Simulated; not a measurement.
# CdSe (Cadmoselite): what the settings do to the optical spectrum

How far do the settings move the optical read-outs of CdSe (Cadmoselite)? The cell comes from an older database entry, whose edges can differ from later determinations, mostly by under a per cent.

Calculated with an electronic-structure code; DFT, PBE, plane-wave PAW, default files, scalar-relativistic, independent-particle optical response without local fields.

The database entry behind the starting cell differs from later determinations by our own check (inner coordinate of an old entry), so it need not match the best structure at ambient conditions.

## (1) Set-up

Symmetry: P6_3mc, No. 186, hexagonal system. Conventional cell: a = 4.300 Å, b = 4.300 Å, c = 7.020 Å, α = 90.00°, β = 90.00°, γ = 120.00°. Nearest to Cd lie 4 Se at 2.61 to 2.70 Å. Nearest to Se lie 4 Cd at 2.61 to 2.70 Å. Farther neighbours and most contacts between anions are not listed.

Coordinates:

```cif
data_structure
_symmetry_space_group_name_H-M 'P 1'
_symmetry_Int_Tables_number 1
_cell_length_a 4.3000
_cell_length_b 4.3000
_cell_length_c 7.0200
_cell_angle_alpha 90.000
_cell_angle_beta 90.000
_cell_angle_gamma 120.000
_cell_volume 112.41
loop_
_atom_site_label
_atom_site_type_symbol
_atom_site_fract_x
_atom_site_fract_y
_atom_site_fract_z
_atom_site_occupancy
Cd1 Cd 0.66667 0.33333 0.50000 1
Cd2 Cd 0.33333 0.66667 0.00000 1
Se3 Se 0.66667 0.33333 0.88500 1
Se4 Se 0.33333 0.66667 0.38500 1
```

## (2) Spectrum

With the density converged, the vertical transitions are summed over the zone.

Input file input.yaml:

```yaml
crystal:
  lattice:
    - [4.3, 0.0, 0.0]
    - [-2.15, 3.7239092363, 0.0]
    - [0.0, 0.0, 7.02]
  atoms:
    - { symbol: Cd, position: [0.6666666667, 0.3333333333, 0.5] }
    - { symbol: Cd, position: [0.3333333333, 0.6666666667, 0.0] }
    - { symbol: Se, position: [0.6666666667, 0.3333333333, 0.885] }
    - { symbol: Se, position: [0.3333333333, 0.6666666667, 0.385] }
kpoints:
  mp_grid: { grid: [7, 7, 4] }
scf:
  occupations: { method: fixed }
hamiltonian:
  xc: pbe
  pseudopotentials: { kind: paw }
output:
  optics:
    e_range: [0, 14]
    de: 0.05
    sigma: 0.1
    nscf_kmesh: { grid: [6, 6, 3] }
    bands: { spectra_wanted_up_to: 14 }
```

Command:

```bash
$ dft run input.yaml --threads 4 --pin off --max-ram 8192MiB --backend cpu --events-out ev --progress --plain --runs-dir out
```

Numbers of over 12 decimals in the logs are rounded to 6 here.

The program printed:

```text
[...]
Crystal: 4 atoms, lattice volume = 112.410 Å³
Basis set: ecut = 420 eV, 2189 PW (Γ)
Bands: 44, of which v1, the nominal top of the filled ones, is band 36 counted from 1 (35 counted from 0)
[...]
Space group: P63mc (ITA 186), of the structure as read, at distance tolerance 4.8e-5 Å
k-points: 24 of 196 (time reversal used)
[...]
preconditioner: auto → Resta (q_TF=auto, 2.533 Å⁻¹)  ε∞=4.0  [insulator: Δε(μ)=0.690 eV  Ē_g=12.158 eV  n_scr=34 (ndim 8)  ℏωp=21.0 eV  f_vac=0.201  ε∞_Penn≈4.0]
[...]
SCF 1 converged in 10 iterations: F = -27449.510793 eV  dr2 = 3.93e-12
[...]
SCF converged after 10 iterations
Free energy (F): -27449.510793 eV
[...]
Fermi energy:    7.476934 eV
[...]
(head of the table of spectra)
# eps_inf(xx yy zz) = 7.853590 7.853590 7.822260
# eps_inf_bands = all
# eps_inf_summed_bands(xx yy zz) = 7.716543 7.716543 7.683744
# eps_inf_completed(xx yy zz) = 7.853590 7.853590 7.822260
# k_sum = mesh_cells
# eps2_relative_error = 0.0011
# eps_inf_relative_error = 0.0038
# f_sum_n_eff(xx yy zz) = 24.326962 24.326962 24.172756 of n_electrons = 72.000000
# f_sum_n_eff_momentum_only(xx yy zz) = 18.716536 18.716536 18.574335
# n_bands = 71
# n_bands_set_by = photon_energy
# valid_up_to_ev = 23.417607
# evaluated_top_ev = 127.450000
# all_electron_strengths = true
# band_completion = completed
# lanczos_steps = 8
# wanted_up_to_ev = 14.000000
# change_inside_cells = 0.0009 (estimated)
```

Elapsed: 47 s, on 4 threads of Arm Neoverse V2, shared host; peak memory 1 GiB.

Numbers from this step:

```
electronic dielectric constant ε∞, mean over x, y and z (by symmetry where fewer were run)                                                          : 7.843
absorption onset, first axis (α over 10⁴ cm⁻¹, or the direct gap if that lies higher)                                                               : 0.7715 eV
main peak of Im epsilon, first axis                                                                                                                 : 6.228 eV
photocurrent from vertical transitions in a film 500 nm thick on a perfect mirror (two passes), AM1.5G, no front reflection, all carriers collected : 56.22 mA/cm²
least direct gap on the mesh                                                                                                                        : 0.7026 eV
bands summed                                                                                                                                        : 71
spectra valid up to                                                                                                                                 : 23.42 eV
program's estimate of the k-sum error in Im epsilon                                                                                                 : 0.11 %
electrons in the f-sum                                                                                                                              : 24.33
```

The Im ε has structure finer than the step of the table below, so its rows give means over 0.5 eV, whole bins alone (the curve runs from 0 to 14 eV). Peaks (eV: height): E ∥ x or y 5.10: 9.26, 6.25: 11.0; E ∥ z 3.90: 11.1, 6.20: 13.4, 7.55: 7.04.

Table of Im ε by photon energy; means over each step:

| photon energy (eV) | E ∥ x or y | E ∥ z |
| --- | --- | --- |
| 0.5 | 0.0905 | 0.0808 |
| 1.0 | 1.35 | 1.41 |
| 1.5 | 1.76 | 1.89 |
| 2.0 | 1.95 | 2.11 |
| 2.5 | 2.35 | 2.39 |
| 3.0 | 4.44 | 2.95 |
| 3.5 | 5.17 | 4.98 |
| 4.0 | 7.81 | 10.5 |
| 4.5 | 7.99 | 9.61 |
| 5.0 | 8.34 | 5.99 |
| 5.5 | 5.18 | 3.46 |
| 6.0 | 8.71 | 9.40 |
| 6.5 | 8.03 | 8.27 |
| 7.0 | 6.97 | 5.51 |
| 7.5 | 6.38 | 6.30 |
| 8.0 | 3.47 | 3.47 |
| 8.5 | 2.78 | 2.85 |
| 9.0 | 2.33 | 2.35 |
| 9.5 | 1.75 | 2.13 |
| 10.0 | 1.38 | 1.54 |
| 10.5 | 1.49 | 1.17 |
| 11.0 | 1.46 | 1.32 |
| 11.5 | 1.08 | 1.09 |
| 12.0 | 0.745 | 0.818 |
| 12.5 | 0.803 | 0.803 |
| 13.0 | 0.875 | 0.884 |
| 13.5 | 0.746 | 0.756 |

## (3) Scissors of 0.4 eV

The gap is opened by hand; the transitions move up and the static response falls.

input.yaml, as its differences from that of step 2:

```diff
@@ -22,2 +22,3 @@
     sigma: 0.1
+    scissors: 0.4
     nscf_kmesh: { grid: [6, 6, 3] }
```

The program printed:

```text
[...]
Crystal: 4 atoms, lattice volume = 112.410 Å³
Basis set: ecut = 420 eV, 2189 PW (Γ)
Bands: 44, of which v1, the nominal top of the filled ones, is band 36 counted from 1 (35 counted from 0)
[...]
k-points: 24 of 196 (time reversal used)
[...]
SCF 1 converged in 10 iterations: F = -27449.510793 eV  dr2 = 3.93e-12
[...]
SCF converged after 10 iterations
Free energy (F): -27449.510793 eV
[...]
Fermi energy:    7.476934 eV
[...]
(head of the table of spectra)
# eps_inf(xx yy zz) = 7.163176 7.163176 7.128260
# eps_inf_bands = all
# eps_inf_summed_bands(xx yy zz) = 7.023394 7.023394 6.986922
# eps_inf_completed(xx yy zz) = 7.163176 7.163176 7.128260
# k_sum = mesh_cells
# eps2_relative_error = 0.0011
# eps_inf_relative_error = 0.0038
# f_sum_n_eff(xx yy zz) = 24.033315 24.033315 23.898848 of n_electrons = 72.000000
# f_sum_n_eff_momentum_only(xx yy zz) = 18.560073 18.560073 18.431130
# n_bands = 70
# n_bands_set_by = photon_energy
# valid_up_to_ev = 23.461607
# evaluated_top_ev = 127.850000
# all_electron_strengths = true
# band_completion = completed
# lanczos_steps = 8
# wanted_up_to_ev = 14.000000
# change_inside_cells = 0.0010 (estimated)
```

The job ended after 46 s (4 threads; peak memory 1 GiB).

This step gave:

```
electronic dielectric constant ε∞, mean over x, y and z (by symmetry where fewer were run)                                                          : 7.152
absorption onset, first axis (α over 10⁴ cm⁻¹, or the direct gap if that lies higher)                                                               : 1.125 eV
main peak of Im epsilon, first axis                                                                                                                 : 6.628 eV
photocurrent from vertical transitions in a film 500 nm thick on a perfect mirror (two passes), AM1.5G, no front reflection, all carriers collected : 42.37 mA/cm²
least direct gap on the mesh                                                                                                                        : 1.103 eV
bands summed                                                                                                                                        : 70
spectra valid up to                                                                                                                                 : 23.46 eV
electrons in the f-sum                                                                                                                              : 24.03
```

The runs together, line E ∥ x or y. The Im ε, E ∥ x or y by photon energy; read off at these points:

| photon energy (eV) | base run | scissors of 0.4 eV |
| --- | --- | --- |
| 0.50 | 0.00110 | 0 |
| 1.00 | 1.45 | 0.0449 |
| 1.50 | 1.76 | 1.55 |
| 2.00 | 1.94 | 1.80 |
| 2.50 | 2.29 | 1.98 |
| 3.00 | 4.80 | 2.43 |
| 3.50 | 4.95 | 4.73 |
| 4.00 | 8.24 | 5.31 |
| 4.40 | 8.58 | 8.24 |
| 4.50 | 8.26 | 7.75 |
| 5.00 | 8.38 | 7.65 |
| 5.10 | 9.26 | 7.49 |
| 5.50 | 4.47 | 9.26 |
| 6.00 | 8.65 | 4.76 |
| 6.25 | 11.0 | 7.13 |
| 6.50 | 6.84 | 9.81 |
| 6.65 | 7.06 | 11.0 |
| 7.00 | 6.89 | 6.80 |
| 7.50 | 6.49 | 6.77 |
| 8.00 | 3.14 | 6.31 |
| 8.50 | 2.88 | 2.86 |
| 9.00 | 2.36 | 2.82 |
| 9.50 | 1.75 | 2.22 |
| 10.00 | 1.34 | 1.61 |
| 10.50 | 1.47 | 1.39 |
| 11.00 | 1.48 | 1.53 |
| 11.50 | 1.08 | 1.39 |
| 12.00 | 0.741 | 0.956 |
| 12.50 | 0.816 | 0.724 |
| 13.00 | 0.932 | 0.858 |
| 13.50 | 0.692 | 0.843 |
| 14.00 | 0.921 | 0.766 |

ε∞ goes from 7.84 to 7.15, the least direct gap goes from 0.703 to 1.10 eV, the onset goes from 0.772 to 1.13 eV and the main peak goes from 6.23 to 6.63 eV, at about the same cost.

## (4) Scissors of 0.8 eV

input.yaml, as its differences from that of step 3:

```diff
@@ -22,3 +22,3 @@
     sigma: 0.1
-    scissors: 0.4
+    scissors: 0.8
     nscf_kmesh: { grid: [6, 6, 3] }
```

The program printed:

```text
[...]
Crystal: 4 atoms, lattice volume = 112.410 Å³
Basis set: ecut = 420 eV, 2189 PW (Γ)
Bands: 44, of which v1, the nominal top of the filled ones, is band 36 counted from 1 (35 counted from 0)
[...]
k-points: 24 of 196 (time reversal used)
[...]
SCF 1 converged in 10 iterations: F = -27449.510793 eV  dr2 = 3.93e-12
[...]
SCF converged after 10 iterations
Free energy (F): -27449.510793 eV
[...]
Fermi energy:    7.476934 eV
[...]
(head of the table of spectra)
# eps_inf(xx yy zz) = 6.644151 6.644151 6.607716
# eps_inf_bands = all
# eps_inf_summed_bands(xx yy zz) = 6.498831 6.498831 6.461247
# eps_inf_completed(xx yy zz) = 6.644151 6.644151 6.607716
# k_sum = mesh_cells
# eps2_relative_error = 0.0011
# eps_inf_relative_error = 0.0038
# f_sum_n_eff(xx yy zz) = 23.441678 23.441678 23.332749 of n_electrons = 72.000000
# f_sum_n_eff_momentum_only(xx yy zz) = 18.234090 18.234090 18.129808
# n_bands = 68
# n_bands_set_by = photon_energy
# valid_up_to_ev = 22.961148
# evaluated_top_ev = 127.650000
# all_electron_strengths = true
# band_completion = completed
# lanczos_steps = 8
# wanted_up_to_ev = 14.000000
# change_inside_cells = 0.0012 (estimated)
```

It took 44 s on 4 threads; peak memory 1 GiB.

This step gave:

* electronic dielectric constant ε∞, mean over x, y and z (by symmetry where fewer were run): 6.632
* absorption onset, first axis (α over 10⁴ cm⁻¹, or the direct gap if that lies higher): 1.503 eV
* main peak of Im epsilon, first axis: 7.028 eV
* photocurrent from vertical transitions in a film 500 nm thick on a perfect mirror (two passes), AM1.5G, no front reflection, all carriers collected: 28.06 mA/cm²
* least direct gap on the mesh: 1.503 eV
* bands summed: 68
* spectra valid up to: 22.96 eV
* electrons in the f-sum: 23.44

The runs together, line E ∥ x or y. Im ε, E ∥ x or y against photon energy; read off at these points:

| photon energy (eV) | base run | scissors of 0.8 eV |
| --- | --- | --- |
| 0.500 | 0.00110 | 0 |
| 0.750 | 0.648 | 0 |
| 1.000 | 1.45 | 0 |
| 1.250 | 1.66 | 8.8e-5 |
| 1.500 | 1.76 | 0.368 |
| 1.750 | 1.85 | 1.36 |
| 2.000 | 1.94 | 1.63 |
| 2.250 | 2.07 | 1.75 |
| 2.500 | 2.29 | 1.83 |
| 2.750 | 2.99 | 1.92 |
| 3.000 | 4.80 | 2.04 |
| 3.250 | 4.67 | 2.23 |
| 3.500 | 4.95 | 2.70 |
| 3.750 | 6.63 | 4.77 |
| 4.000 | 8.24 | 4.68 |
| 4.250 | 7.66 | 4.84 |
| 4.400 | 8.58 | 5.31 |
| 4.500 | 8.26 | 6.03 |
| 4.750 | 7.57 | 8.36 |
| 5.000 | 8.38 | 7.48 |
| 5.100 | 9.26 | 8.01 |
| 5.250 | 7.39 | 8.52 |
| 5.500 | 4.47 | 7.49 |
| 5.750 | 5.72 | 8.11 |
| 5.900 | 7.81 | 9.26 |
| 6.000 | 8.65 | 8.54 |
| 6.250 | 11.0 | 4.58 |
| 6.500 | 6.84 | 5.24 |
| 6.750 | 7.34 | 8.30 |
| 7.000 | 6.89 | 11.0 |
| 7.050 | 6.81 | 11.0 |
| 7.250 | 6.54 | 7.51 |
| 7.500 | 6.49 | 7.24 |
| 7.750 | 5.34 | 7.03 |
| 8.000 | 3.14 | 6.60 |
| 8.250 | 2.76 | 6.67 |
| 8.500 | 2.88 | 5.88 |
| 8.750 | 2.60 | 3.40 |
| 9.000 | 2.36 | 2.77 |
| 9.250 | 2.01 | 2.85 |
| 9.500 | 1.75 | 2.67 |
| 9.750 | 1.45 | 2.42 |
| 10.000 | 1.34 | 2.05 |
| 10.250 | 1.42 | 1.83 |
| 10.500 | 1.47 | 1.50 |
| 10.750 | 1.57 | 1.34 |
| 11.000 | 1.48 | 1.42 |
| 11.250 | 1.31 | 1.46 |
| 11.500 | 1.08 | 1.57 |
| 11.750 | 0.821 | 1.51 |
| 12.000 | 0.741 | 1.33 |
| 12.250 | 0.693 | 1.14 |
| 12.500 | 0.816 | 0.858 |
| 12.750 | 0.911 | 0.751 |
| 13.000 | 0.932 | 0.703 |
| 13.250 | 0.724 | 0.786 |
| 13.500 | 0.692 | 0.898 |
| 13.750 | 0.944 | 0.943 |
| 14.000 | 0.921 | 0.755 |

ε∞ goes from 7.84 to 6.63, the least direct gap goes from 0.703 to 1.50 eV, the onset goes from 0.772 to 1.50 eV and the main peak goes from 6.23 to 7.03 eV, at about the same cost.

## (5) Scissors of 1.2 eV

input.yaml, as its differences from that of step 4:

```diff
@@ -22,3 +22,3 @@
     sigma: 0.1
-    scissors: 0.8
+    scissors: 1.2
     nscf_kmesh: { grid: [6, 6, 3] }
```

The program printed:

```text
[...]
Crystal: 4 atoms, lattice volume = 112.410 Å³
Basis set: ecut = 420 eV, 2189 PW (Γ)
Bands: 44, of which v1, the nominal top of the filled ones, is band 36 counted from 1 (35 counted from 0)
[...]
k-points: 24 of 196 (time reversal used)
[...]
SCF 1 converged in 10 iterations: F = -27449.510793 eV  dr2 = 3.93e-12
[...]
SCF converged after 10 iterations
Free energy (F): -27449.510793 eV
[...]
Fermi energy:    7.476934 eV
[...]
(head of the table of spectra)
# eps_inf(xx yy zz) = 6.228772 6.228772 6.192370
# eps_inf_bands = all
# eps_inf_summed_bands(xx yy zz) = 6.081218 6.081218 6.043353
# eps_inf_completed(xx yy zz) = 6.228772 6.228772 6.192370
# k_sum = mesh_cells
# eps2_relative_error = 0.0011
# eps_inf_relative_error = 0.0038
# f_sum_n_eff(xx yy zz) = 23.172667 23.172667 23.061825 of n_electrons = 72.000000
# f_sum_n_eff_momentum_only(xx yy zz) = 18.083578 18.083578 17.974987
# n_bands = 67
# n_bands_set_by = photon_energy
# valid_up_to_ev = 22.763416
# evaluated_top_ev = 127.500000
# all_electron_strengths = true
# band_completion = completed
# lanczos_steps = 8
# wanted_up_to_ev = 14.000000
# change_inside_cells = 0.0012 (estimated)
```

Wall time 44 s (4 threads); peak memory 1 GiB; 2.8 min of CPU time.

Numbers from this step:

```
electronic dielectric constant ε∞, mean over x, y and z (by symmetry where fewer were run)                                                          : 6.217
absorption onset, first axis (α over 10⁴ cm⁻¹, or the direct gap if that lies higher)                                                               : 1.903 eV
main peak of Im epsilon, first axis                                                                                                                 : 7.428 eV
photocurrent from vertical transitions in a film 500 nm thick on a perfect mirror (two passes), AM1.5G, no front reflection, all carriers collected : 16.55 mA/cm²
least direct gap on the mesh                                                                                                                        : 1.903 eV
bands summed                                                                                                                                        : 67
spectra valid up to                                                                                                                                 : 22.76 eV
electrons in the f-sum                                                                                                                              : 23.17
```

The runs together, line E ∥ x or y. Table of Im ε, E ∥ x or y by photon energy; read off at these points:

| photon energy (eV) | base run | scissors of 1.2 eV |
| --- | --- | --- |
| 0.50 | 0.00110 | 0 |
| 1.00 | 1.45 | 0 |
| 1.50 | 1.76 | 0 |
| 2.00 | 1.94 | 0.902 |
| 2.50 | 2.29 | 1.69 |
| 3.00 | 4.80 | 1.87 |
| 3.50 | 4.95 | 2.10 |
| 4.00 | 8.24 | 3.47 |
| 4.40 | 8.58 | 4.68 |
| 4.50 | 8.26 | 4.69 |
| 5.00 | 8.38 | 7.34 |
| 5.10 | 9.26 | 8.30 |
| 5.50 | 4.47 | 8.01 |
| 6.00 | 8.65 | 7.71 |
| 6.25 | 11.0 | 8.82 |
| 6.30 | 10.6 | 9.26 |
| 6.50 | 6.84 | 6.29 |
| 7.00 | 6.89 | 6.39 |
| 7.50 | 6.49 | 10.6 |
| 8.00 | 3.14 | 7.38 |
| 8.50 | 2.88 | 6.57 |
| 9.00 | 2.36 | 4.73 |
| 9.50 | 1.75 | 2.75 |
| 10.00 | 1.34 | 2.56 |
| 10.50 | 1.47 | 1.99 |
| 11.00 | 1.48 | 1.40 |
| 11.50 | 1.08 | 1.42 |
| 12.00 | 0.741 | 1.57 |
| 12.50 | 0.816 | 1.29 |
| 13.00 | 0.932 | 0.793 |
| 13.50 | 0.692 | 0.694 |
| 14.00 | 0.921 | 0.916 |

ε∞ goes from 7.84 to 6.22, the least direct gap goes from 0.703 to 1.90 eV, the onset goes from 0.772 to 1.90 eV and the main peak goes from 6.23 to 7.43 eV, at about the same cost.

(Continued in part 2 of 2.)

[Logs are printed without paths, hosts, clocks, repeated set-up lines and the standing remarks that a program may print on its own settings, such as how far it seeks lower states.]

[Hosts, paths, dates, database ids (printed as entryN), source tags and the programs' standing remarks are cut or masked in the printed files.]
